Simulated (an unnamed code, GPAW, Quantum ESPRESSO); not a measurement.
# Angle-resolved view of the (110) face of bcc Rb (4-atom slab), part 6 of 7

Aim: the bands that angle-resolved photoemission would see on the (110) face of bcc Rb (4-atom slab), and the vacuum level.

unnamed code, Quantum ESPRESSO 7.5 and GPAW 26.7.0; DFT, PBE, plane-wave PAW, default files, scalar-relativistic (the session's first sound run).

So far, work function, upper face (eV): step 3 (relaxing the atoms, PBE) 2.26; step 4 (bands by layer, PBE) 2.26; step 5 (with LDA) 2.41; step 7 (Quantum ESPRESSO: planar potential) 2.26.

### 9. Quantum ESPRESSO: bands

Level of this step: DFT, PBE, plane waves, ultrasoft GBRV pseudopotentials, scalar-relativistic (Quantum ESPRESSO).

The bands are solved at chosen points on the fixed potential, and their plane-wave coefficients give each state's share by layer.

bands.in

```
&control
  calculation = 'bands'
  prefix = 'pes'
  outdir = './tmp'
  pseudo_dir = './pp'
  verbosity = 'high'
/
&system
  ibrav = 0
  nat = 4
  ntyp = 1
  ecutwfc = 40.0
  ecutrho = 200.0
  occupations = 'smearing'
  nbnd = 36
  smearing = 'fd'
  degauss = 0.00367
/
&electrons
  conv_thr = 2.4e-08
  mixing_beta = 0.3
  electron_maxstep = 120
  mixing_mode = 'local-TF'
  diago_full_acc = .true.
/
ATOMIC_SPECIES
Rb 85.4678 rb_pbe_v1.uspp.F.UPF
CELL_PARAMETERS angstrom
 4.854072388 0.000000000 0.000000000
 -6.472096518 4.576463336 0.000000000
 0.000000000 0.000000000 27.890000526
ATOMIC_POSITIONS crystal
Rb 0.000000000 0.000000000 0.713158844
Rb 0.000000000 0.500000000 0.571052948
Rb 0.000000000 0.000000000 0.428947052
Rb 0.000000000 0.500000000 0.286841156
K_POINTS crystal
40
 0.50000000 0.00000000 0.00000000 1
 0.45833333 0.00000000 0.00000000 1
 0.41666667 0.00000000 0.00000000 1
 0.37500000 0.00000000 0.00000000 1
 0.33333333 0.00000000 0.00000000 1
 0.29166667 0.00000000 0.00000000 1
 ! [... 32 more points ...]
 0.05000000 0.05000000 0.00000000 1
 0.02500000 0.02500000 0.00000000 1
```

Command:

```
$ OMP_NUM_THREADS=1 mpirun -n 4 pw.x -nk 4 -in bands.in > bands.out
```

What it wrote:

```text
[banner, memory and clock lines left out]
Program PWSCF v.7.5 starts

          URL

     Atomic positions and unit cell read from directory:
     ./tmp/pes.save/

     Message from routine setup:
     using ibrav=0 with symmetry is DISCOURAGED, use correct ibrav instead

     G-vector sticks info

     bravais-lattice index     =            0
     lattice parameter (alat)  =       9.1729  a.u.
     unit-cell volume          =    4181.0115 (a.u.)^3
     number of atoms/cell      =            4
     number of atomic types    =            1
     number of electrons       =        36.00
     number of Kohn-Sham states=           36
     kinetic-energy cutoff     =      40.0000  Ry
     charge density cutoff     =     200.0000  Ry
     Exchange-correlation= SLA  PW   PBE  PBE
                           (   1   4   3   4   0   0   0)

     celldm(1)=   9.172867  celldm(2)=   0.000000  celldm(3)=   0.000000
     celldm(4)=   0.000000  celldm(5)=   0.000000  celldm(6)=   0.000000

     crystal axes: (cart. coord. in units of alat)
               a(1) = (   1.000000   0.000000   0.000000 )
               a(2) = (  -1.333333   0.942809   0.000000 )
               a(3) = (   0.000000   0.000000   5.745691 )

     reciprocal axes: (cart. coord. in units 2 pi/alat)
               b(1) = (  1.000000  1.414214 -0.000000 )
               b(2) = (  0.000000  1.060660  0.000000 )
               b(3) = (  0.000000 -0.000000  0.174043 )

     PseudoPot. # 1 for Rb read from file:
     ./pp/rb_pbe_v1.uspp.F.UPF
     Pseudo is Ultrasoft + core correction, Zval =  9.0
     Generated by new atomic code, or converted to UPF format
     Using radial grid of  881 points,  6 beta functions with:
                l(1) =   0
                l(2) =   0
                l(3) =   1
                l(4) =   1
                l(5) =   2
                l(6) =   2
     Q(r) pseudized with  8 coefficients,  rinner =    1.900   1.900   1.900
                                                       1.900   1.900

     atomic species   valence    mass     pseudopotential
     Rb                9.00    85.46780     Rb( 1.00)

      4 Sym. Ops., with inversion, found ( 2 have fractional translation)

                                    s                        frac. trans.

      isym =  1     identity

 cryst.   s( 1) = (     1          0          0      )
                  (     0          1          0      )
                  (     0          0          1      )

 cart.    s( 1) = (  1.0000000  0.0000000  0.0000000 )
                  (  0.0000000  1.0000000  0.0000000 )
                  (  0.0000000  0.0000000  1.0000000 )

      isym =  2     180 deg rotation - cart. axis [0,0,1]

 cryst.   s( 2) = (    -1          0          0      )
                  (     0         -1          0      )
                  (     0          0          1      )

 cart.    s( 2) = ( -1.0000000 -0.0000000  0.0000000 )
                  (  0.0000000 -1.0000000  0.0000000 )
                  (  0.0000000  0.0000000  1.0000000 )

      isym =  3     inversion

 cryst.   s( 3) = (    -1          0          0      )    f =(  0.0000000 )
                  (     0         -1          0      )       (  0.5000000 )
                  (     0          0         -1      )       (  0.0000000 )

 cart.    s( 3) = ( -1.0000000 -0.0000000  0.0000000 )    f =( -0.6666667 )
                  (  0.0000000 -1.0000000  0.0000000 )       (  0.4714045 )
                  (  0.0000000  0.0000000 -1.0000000 )       (  0.0000000 )

      isym =  4     inv. 180 deg rotation - cart. axis [0,0,1]

 cryst.   s( 4) = (     1          0          0      )    f =(  0.0000000 )
                  (     0          1          0      )       ( -0.5000000 )
                  (     0          0         -1      )       (  0.0000000 )

 cart.    s( 4) = (  1.0000000  0.0000000  0.0000000 )    f =(  0.6666667 )
                  (  0.0000000  1.0000000  0.0000000 )       ( -0.4714045 )
                  (  0.0000000  0.0000000 -1.0000000 )       (  0.0000000 )

   Cartesian axes

     site n.     atom                  positions (alat units)
         1        Rb     tau(   1) = (   0.0000000   0.0000000   4.0975904  )
         2        Rb     tau(   2) = (  -0.6666667   0.4714045   3.2810938  )
         3        Rb     tau(   3) = (   0.0000000   0.0000000   2.4645973  )
         4        Rb     tau(   4) = (  -0.6666667   0.4714045   1.6481007  )

   Crystallographic axes

     site n.     atom                  positions (cryst. coord.)
         1        Rb     tau(   1) = (  0.0000000  0.0000000  0.7131588  )
         2        Rb     tau(   2) = (  0.0000000  0.5000000  0.5710529  )
         3        Rb     tau(   3) = (  0.0000000  0.0000000  0.4289471  )
         4        Rb     tau(   4) = (  0.0000000  0.5000000  0.2868412  )

     number of k points=    40  Fermi-Dirac smearing, width (Ry)=  0.0037
                       cart. coord. in units 2pi/alat
        k(    1) = (   0.5000000   0.7071068   0.0000000), wk =   0.0500000
        k(    2) = (   0.4583333   0.6481812   0.0000000), wk =   0.0500000
        k(    3) = (   0.4166667   0.5892557   0.0000000), wk =   0.0500000
        k(    4) = (   0.3750000   0.5303301   0.0000000), wk =   0.0500000
        k(    5) = (   0.3333333   0.4714045   0.0000000), wk =   0.0500000
        k(    6) = (   0.2916667   0.4124790   0.0000000), wk =   0.0500000
        k(    7) = (   0.2500000   0.3535534   0.0000000), wk =   0.0500000
        k(    8) = (   0.2083333   0.2946278   0.0000000), wk =   0.0500000
        k(    9) = (   0.1666667   0.2357023   0.0000000), wk =   0.0500000
        k(   10) = (   0.1250000   0.1767767   0.0000000), wk =   0.0500000
        k(   11) = (   0.0833333   0.1178511   0.0000000), wk =   0.0500000
        k(   12) = (   0.0416667   0.0589256   0.0000000), wk =   0.0500000
        k(   13) = (   0.0000000   0.0000000   0.0000000), wk =   0.0500000
        k(   14) = (   0.0000000   0.0662913   0.0000000), wk =   0.0500000
        k(   15) = (   0.0000000   0.1325825   0.0000000), wk =   0.0500000
        k(   16) = (   0.0000000   0.1988738   0.0000000), wk =   0.0500000
[...]
cryst. coord.
[...]
k(   33) = (   0.2000000   0.2000000   0.0000000), wk =   0.0500000
        k(   34) = (   0.1750000   0.1750000   0.0000000), wk =   0.0500000
        k(   35) = (   0.1500000   0.1500000   0.0000000), wk =   0.0500000
        k(   36) = (   0.1250000   0.1250000   0.0000000), wk =   0.0500000
        k(   37) = (   0.1000000   0.1000000   0.0000000), wk =   0.0500000
        k(   38) = (   0.0750000   0.0750000   0.0000000), wk =   0.0500000
        k(   39) = (   0.0500000   0.0500000   0.0000000), wk =   0.0500000
        k(   40) = (   0.0250000   0.0250000   0.0000000), wk =   0.0500000

     Dense  grid:   199847 G-vectors     FFT dimensions: (  45,  72, 240)

     Smooth grid:   143007 G-vectors     FFT dimensions: (  40,  64, 216)

     The potential is recalculated from file :
     ./tmp/pes.save/charge-density

     negative rho (up, down):  2.866E-01 0.000E+00
     Starting wfcs are   40 randomized atomic wfcs

     Band Structure Calculation
     Davidson diagonalization with overlap

     Computing kpt #:     1  of    10 on this pool

     Computing kpt #:     2  of    10 on this pool

     Computing kpt #:     3  of    10 on this pool

     Computing kpt #:     4  of    10 on this pool

     Computing kpt #:     5  of    10 on this pool

     Computing kpt #:     6  of    10 on this pool

     Computing kpt #:     7  of    10 on this pool

     Computing kpt #:     8  of    10 on this pool

     Computing kpt #:     9  of    10 on this pool

     Computing kpt #:    10  of    10 on this pool

     ethr =  6.67E-11,  avg # of iterations = 64.9

     End of band structure calculation

          k = 0.5000 0.7071 0.0000 ( 17886 PWs)   bands (ev):

   -28.7646 -28.7646 -28.5775 -28.5755 -12.8929 -12.8929 -12.8625 -12.8622
   -12.8507 -12.8507 -12.7220 -12.7068 -12.6892 -12.6745 -12.6689 -12.6366
     0.6580   1.0024   1.1307   1.2236   1.4067   1.4153   1.5516   2.0467
     2.0613   2.8855   2.9666   3.1277   3.1746   3.2622   3.4717   3.4913
     3.8554   4.0144   4.1471   4.1518

          k = 0.4583 0.6482 0.0000 ( 17856 PWs)   bands (ev):

   -28.7647 -28.7647 -28.5775 -28.5756 -12.8913 -12.8913 -12.8626 -12.8624
   -12.8512 -12.8512 -12.7203 -12.7053 -12.6897 -12.6772 -12.6663 -12.6371
     0.7029   1.0451   1.1439   1.2400   1.4298   1.4392   1.5205   2.0670
     2.0839   2.6029   2.7401   2.9378   3.2530   3.2657   3.4599   3.6904
     3.8372   3.9299   4.1388   4.2968

          k = 0.4167 0.5893 0.0000 ( 17872 PWs)   bands (ev):

   -28.7648 -28.7648 -28.5776 -28.5759 -12.8865 -12.8865 -12.8629 -12.8629
   -12.8526 -12.8525 -12.7151 -12.7009 -12.6909 -12.6815 -12.6621 -12.6387
     0.8348   1.1682   1.1839   1.2890   1.3805   1.4674   1.4979   2.1275
     2.1526   2.2342   2.3403   2.7122   2.9899   3.1310   3.4793   3.7952
     3.8060   4.0985   4.3085   4.3895

          k = 0.3750 0.5303 0.0000 ( 17872 PWs)   bands (ev):

   -28.7651 -28.7651 -28.5777 -28.5764 -12.8790 -12.8789 -12.8638 -12.8636
   -12.8541 -12.8539 -12.7070 -12.6940 -12.6922 -12.6853 -12.6579 -12.6413
     1.0426   1.0758   1.2524   1.3138   1.3484   1.3703   1.6077   1.9294
     2.0742   2.2266   2.2699   2.5293   2.6022   3.0012   3.4971   3.7573
     3.9487   4.2913   4.3358   4.3513

          k = 0.3333 0.4714 0.0000 ( 17836 PWs)   bands (ev):

[...]
3.9404   4.1514   4.1799   4.3944

          k = 0.2917 0.4125 0.0000 ( 17821 PWs)   bands (ev):

[...]
3.7532   3.8044   4.3854   4.4212

          k = 0.2500 0.3536 0.0000 ( 17811 PWs)   bands (ev):

[...]
3.6327   3.9260   4.2144   4.2889

          k = 0.2083 0.2946 0.0000 ( 17811 PWs)   bands (ev):

[...]
3.7490   4.1187   4.1273   4.2959

          k = 0.1667 0.2357 0.0000 ( 17843 PWs)   bands (ev):

[...]
3.9237   4.2638   4.3401   4.3660

          k = 0.1250 0.1768 0.0000 ( 17859 PWs)   bands (ev):

[...]
4.1547   4.3146   4.4429   4.6280

          k = 0.0833 0.1179 0.0000 ( 17855 PWs)   bands (ev):

[...]
4.4108   4.5040   4.5808   4.7569

          k = 0.0417 0.0589 0.0000 ( 17833 PWs)   bands (ev):

[...]
4.4195   4.6397   4.6674   4.7327

          k = 0.0000 0.0000 0.0000 ( 17831 PWs)   bands (ev):

[...]
4.4725   4.5332   4.6514   4.7361

          k = 0.0000 0.0663 0.0000 ( 17847 PWs)   bands (ev):

[...]
4.4151   4.5529   4.5714   4.6160

          k = 0.0000 0.1326 0.0000 ( 17863 PWs)   bands (ev):

[...]
4.3946   4.4725   4.5304   4.5327

          k = 0.0000 0.1989 0.0000 ( 17866 PWs)   bands (ev):

[...]
4.4631   4.4810   4.5535   4.5707

[...]
k = 0.2000 0.4950 0.0000 ( 17867 PWs)   bands (ev):

[...]
3.8554   4.0014   4.1417   4.4397

          k = 0.1750 0.4331 0.0000 ( 17844 PWs)   bands (ev):

[...]
3.8349   3.9707   4.3402   4.4026

          k = 0.1500 0.3712 0.0000 ( 17839 PWs)   bands (ev):

[...]
3.8706   4.1188   4.3061   4.3480

          k = 0.1250 0.3094 0.0000 ( 17826 PWs)   bands (ev):

[...]
3.9656   4.1792   4.3254   4.4479

          k = 0.1000 0.2475 0.0000 ( 17831 PWs)   bands (ev):

[...]
4.1644   4.2830   4.3861   4.5664

          k = 0.0750 0.1856 0.0000 ( 17854 PWs)   bands (ev):

[...]
4.3237   4.4196   4.4513   4.6932

          k = 0.0500 0.1237 0.0000 ( 17865 PWs)   bands (ev):

   -28.7687 -28.7687 -28.5817 -28.5795 -12.8775 -12.8771 -12.8194 -12.8192
   -12.8063 -12.8063 -12.6936 -12.6591 -12.6398 -12.6379 -12.6284 -12.6272
    -1.4544  -1.1129  -0.5494   0.1432   1.0743   1.4975   2.0440   2.6794
     2.7323   2.7645   2.8605   3.1882   3.5727   3.6137   3.6843   4.1041
     4.4084   4.5859   4.6025   4.7139

          k = 0.0250 0.0619 0.0000 ( 17852 PWs)   bands (ev):

   -28.7689 -28.7689 -28.5820 -28.5796 -12.8787 -12.8781 -12.8143 -12.8142
   -12.8029 -12.8029 -12.6951 -12.6528 -12.6414 -12.6335 -12.6245 -12.6242
    -1.5611  -1.2167  -0.6507   0.0419   1.0234   1.4263   1.9877   2.6875
     2.7382   2.8723   3.0458   3.3757   3.6026   3.7072   3.7718   4.1170
     4.4218   4.6171   4.6502   4.7110

     XML data file, pseudopotentials, collected wavefunctions

```

Hardware: 4 MPI ranks of Intel Xeon Platinum 8488C (Sapphire Rapids), shared host.

A(k,E), total over k along the path and E. Zero: Fermi level.

Ten even steps from '_' (0.0 eV⁻¹) to '@' (8.2 eV⁻¹), each cell a mean:
```
****==**++++**##**==::::..::==**####====**++++**####++--::..
%%==::==##====++==++**==----==##@@@@**==--++++--++====##==--
--====**==####++****++++==++**++::::++++++++**%%++++##++++==
==####**##==::::::--++==++==--==**##==**++++++::::::::++====
++**%%%%==::::::::::==++++++++==--==##++**++::::..::::--++++
##%%##::..::::::::::::====--==::::::::++==::::::::::::..--==
::....::....______..::--##++::::::::::==--::::________::::**
______::::....::::..::--..::--::::--::__::::....::::....::::
________--::::....::::..____..::::..______::::::....::::::__
__________::::..::--..______________________::::..::::::____
____________::--::____________________________::----..______
____________________________________________________________
____________________________________________________________
____________________________________________________________
____________________________________________________________
____________________________________________________________
____________________________________________________________
____________________________________________________________
____________________________________________________________
____________________________________________________________
____________________________________________________________
____________________________________________________________
```
Columns: k along the path (Å⁻¹) from 0 to 4.22 (not evenly spaced); rows upwards: E (eV) from -7.7 to 3.60.

Peaks of A(k,E) at the labelled points: for each region the eleven nearest the zero at most, each over 6 % of that point's highest, and the highest may be left out; weight and spread sum the levels within three half widths or 0.3 eV, so near peaks share levels. Peaks of the spectral function, the first 40 of 126 rows:

| point | weight on | E (eV) | A (1/eV) | weight near the peak | rms spread of levels (eV) |
| --- | --- | --- | --- | --- | --- |
| (½,0) | total | 0.36 | 6.611 | 1 | 0 |
| (½,0) | total | 0.72 | 7.889 | 3 | 0.091 |
| (½,0) | total | 0.84 | 9.266 | 5 | 0.159 |
| (½,0) | total | 0.92 | 9.135 | 5 | 0.159 |
| (½,0) | total | 1.12 | 14.22 | 5 | 0.15 |
| (½,0) | total | 1.26 | 8.288 | 3 | 0.066 |
| (½,0) | total | 1.76 | 12.75 | 2 | 0.007 |
| (½,0) | total | 2.6 | 9.035 | 4 | 0.117 |
| (½,0) | total | 2.66 | 9.335 | 4 | 0.117 |
| (½,0) | total | 2.86 | 12.59 | 5 | 0.138 |
| (½,0) | total | 2.96 | 9.913 | 6 | 0.186 |
| (½,0) | top | 0.36 | 1.004 | 0.145 | 0 |
| (½,0) | top | 0.72 | 2.42 | 0.733 | 0.1 |
| (½,0) | top | 0.84 | 1.639 | 1.223 | 0.17 |
| (½,0) | top | 0.94 | 2.158 | 1.223 | 0.17 |
| (½,0) | top | 1.12 | 3.424 | 1.027 | 0.134 |
| (½,0) | top | 1.26 | 1.431 | 0.636 | 0.058 |
| (½,0) | top | 1.76 | 5.769 | 0.916 | 0.007 |
| (½,0) | top | 2.6 | 2.454 | 1.094 | 0.12 |
| (½,0) | top | 2.86 | 3.888 | 1.358 | 0.136 |
| (½,0) | top | 2.96 | 2.669 | 1.442 | 0.166 |
| (½,0) | top | 3.2 | 2.652 | 0.658 | 0.109 |
| (½,0) | middle | 0.36 | 2.374 | 0.369 | 0 |
| (½,0) | middle | 0.84 | 2.846 | 1.229 | 0.144 |
| (½,0) | middle | 1.12 | 4.928 | 1.503 | 0.154 |
| (½,0) | middle | 1.26 | 2.705 | 1.057 | 0.066 |
| (½,0) | middle | 2.68 | 3.005 | 0.952 | 0.149 |
| (½,0) | middle | 2.98 | 2.188 | 1.088 | 0.118 |
| (½,0) | middle | 3.18 | 4.572 | 1.051 | 0.109 |
| (½,0) | middle | 3.56 | 2.46 | 0.575 | 0.081 |
| Γ | total | -1.88 | 6.369 | 1 | 0 |
| Γ | total | -1.54 | 6.547 | 1 | 0 |
| Γ | total | -0.98 | 6.451 | 1 | 0 |
| Γ | total | -0.28 | 6.424 | 1 | 0 |
| Γ | total | 0.72 | 6.482 | 1 | 0 |
| Γ | total | 1.12 | 6.365 | 1 | 0 |
| Γ | total | 1.68 | 6.538 | 1 | 0 |
| Γ | total | 2.42 | 9.87 | 3 | 0.117 |
| Γ | total | 2.66 | 7.453 | 4 | 0.178 |
| Γ | total | 2.82 | 7.257 | 2 | 0.087 |

Levels are drawn here with a half width of 0.05 eV, so heights of A(k,E) don't compare between steps with other widths.

(Continued in part 7 of 7.)

[Logs are printed without paths, hosts, clocks, repeated set-up lines and the standing remarks that a program may print on its own settings, such as how far it seeks lower states.]

[Hosts, paths, dates, database ids (printed as entryN), source tags and the programs' standing remarks are cut or masked in the printed files.]

[Maps of the electrostatic potential energy from the unnamed code leave out the sawtooth potential of an applied field or a dipole correction, so their vacuum need not be flat; work functions include it.]
